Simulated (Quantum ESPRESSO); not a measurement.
# TiC: pressure against V/V0, fitted and tested on a withheld row

The database entry behind the starting cell differs from later determinations by our own check (0.1 to 0.3 % short, probably kX units), so it need not match the best structure at ambient conditions.

System: TiC, 1 Ti and 1 C in the cell, space group Fm-3m. Cell as run: a = 3.014, b = 3.014, c = 3.014 Å, angles 60.0, 60.0, 60.0°, 2 atoms. From the study “TiC (Fm-3m): zone-centre phonons”.

Method: DFT LDA, scalar-relativistic, plane waves, PseudoDojo norm-conserving pseudopotentials (Quantum ESPRESSO 7.5).

No sum rule.

The table, with one value held back:

```tsv
V/V0 (atoms not relaxed)	pressure (GPa)
0.94	19.77
0.96	12.52
0.98	?
1.02	-5.36
1.04	-10.23
1.06	-14.63
```

Q: Choose a law, fit it, and give the withheld pressure (V/V0 = 0.98 atoms not relaxed).

**Law.** The bulk modulus is B = −dP/d ln V, and it changes with volume, so the pressure is fitted as a parabola in u = ln(V/1.02). In symbols, P = c0 + c1 u + c2 u², with pressure in GPa.

**Fit.** Least squares on 5 rows gives c0 = -5.3743, c1 = -261.759 and c2 = 560.859.

```tsv
V/V0 (atoms not relaxed)	u	computed	fit	computed − fit
0.94	-0.081678	19.77	19.747	0.023
0.96	-0.060625	12.52	12.556	-0.036
1.02	0	-5.36	-5.374	0.014
1.04	0.019418	-10.23	-10.246	0.016
1.06	0.038466	-14.63	-14.613	-0.017
```

At V = 1.02, where u = 0, the slope gives B = −dP/d ln V = 262 GPa. The fit crosses zero pressure at u = -0.0197, V = 1 atoms not relaxed.

**Prediction.** At V/V0 = 0.98 atoms not relaxed, u = -0.040005, so the law predicts 5.995 GPa. The computed value is 5.95 GPa, 0.045 below the prediction (0.8 % of it). The row lies between fitted rows, so this is an interpolation. The miss is 2 times the rms residual of the fit, 0.023.

Measured cost of this study's runs, whether or not they are used above (LDA, TiC, 2 atoms), on shared hosts:

| program | run | k-mesh | cutoff | hardware | runs | wall time |
| --- | --- | --- | --- | --- | --- | --- |
| Quantum ESPRESSO's pw.x | SCF | 8×8×8 | 92 Ry | 4 MPI ranks of Arm Neoverse V2 | 1 | 3.9 s |
| Quantum ESPRESSO's pw.x | cell relaxation | 14×14×14 | 110 Ry | 4 MPI ranks of Arm Neoverse V2 | 1 | 92 s |
| Quantum ESPRESSO's pw.x | SCF | 16×16×16 | 92 Ry | 4 MPI ranks of Arm Neoverse V2 | 7 | 22 to 26 s each |
| Quantum ESPRESSO's ph.x | phonons by linear response | 16×16×16 | 92 Ry | 4 MPI ranks of Arm Neoverse V2 | 7 | 3.3 to 3.5 min each |
| Quantum ESPRESSO's dynmat.x | zone-centre modes, IR and Raman | 16×16×16 | 92 Ry | 1 thread of Arm Neoverse V2 | 2 | 0.46 s each |

Each time is that of one step. Some steps read the files of earlier runs, which need not all be listed here.

[Host names and launcher messages were left out of these logs when they were recorded.]

[Logs are printed without paths, hosts, clocks, repeated set-up lines and the standing remarks that a program may print on its own settings, such as how far it seeks lower states.]

[Hosts, paths, dates, database ids (printed as entryN), source tags and the programs' standing remarks are cut or masked in the printed files.]
